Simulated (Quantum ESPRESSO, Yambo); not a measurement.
Diamond (Fd-3m, 2 atoms a cell), treated twice.

```xyz
2
Lattice="0.0000 1.7834 1.7834 1.7834 0.0000 1.7834 1.7834 1.7834 0.0000" Properties=species:S:1:pos:R:3 pbc="T T T"
C     0.0000    0.0000    0.0000
C     0.8917    0.8917    0.8917
```

The cell and positions come from the Crystallography Open Database and are kept as given unless a step says otherwise.

The first (Yambo, G0W0 on PBE, norm-conserving files, 8×8×8 mesh, 33 bands, screening to 142.9 eV, Godby-Needs plasmon pole) moved the gap on the mesh from 4.19 eV to 5.39 eV.

Q: What gap does the second give (Yambo, G0W0 on PBE, norm-conserving files, 8×8×8 mesh, 76 bands, screening to 217.7 eV, Godby-Needs plasmon pole)?

5.45 eV, that is +0.05 eV from the first. More bands and a higher cutoff deepen the correlation part, unequally for the two edges.

In the G0W0 run levels were corrected at 2 k points alone, so a gap called «on the mesh» is the least over those, and an edge elsewhere would be missed.

Measured cost of this study's runs, whether or not they are used above (PBE, C, 2 atoms, cutoff 74 Ry), all on 4 MPI ranks of Arm Neoverse V1, shared host:

| program | run | k-mesh | bands | wall time |
| --- | --- | --- | --- | --- |
| Quantum ESPRESSO's pw.x | SCF | 10×10×10 | – | 2.1 s |
| Quantum ESPRESSO's pw.x | states at fixed density | 8×8×8 | 76 | 4.2 s |

Each time is that of one step. Some steps read the files of earlier runs, which need not all be listed here.

[Paths, hosts, dates, memory and timing lines, banners, echoed tables and standing remarks are left out of the program output.]

[Logs are printed without paths, hosts, clocks, repeated set-up lines and the standing remarks that a program may print on its own settings, such as how far it seeks lower states.]

[Runs of the session that timed out or met a known fault of the program may be left out.]

[Hosts, paths, dates, database ids (printed as entryN), source tags and the programs' standing remarks are cut or masked in the printed files.]

[This study's Quantum ESPRESSO runs used version 7.5.]
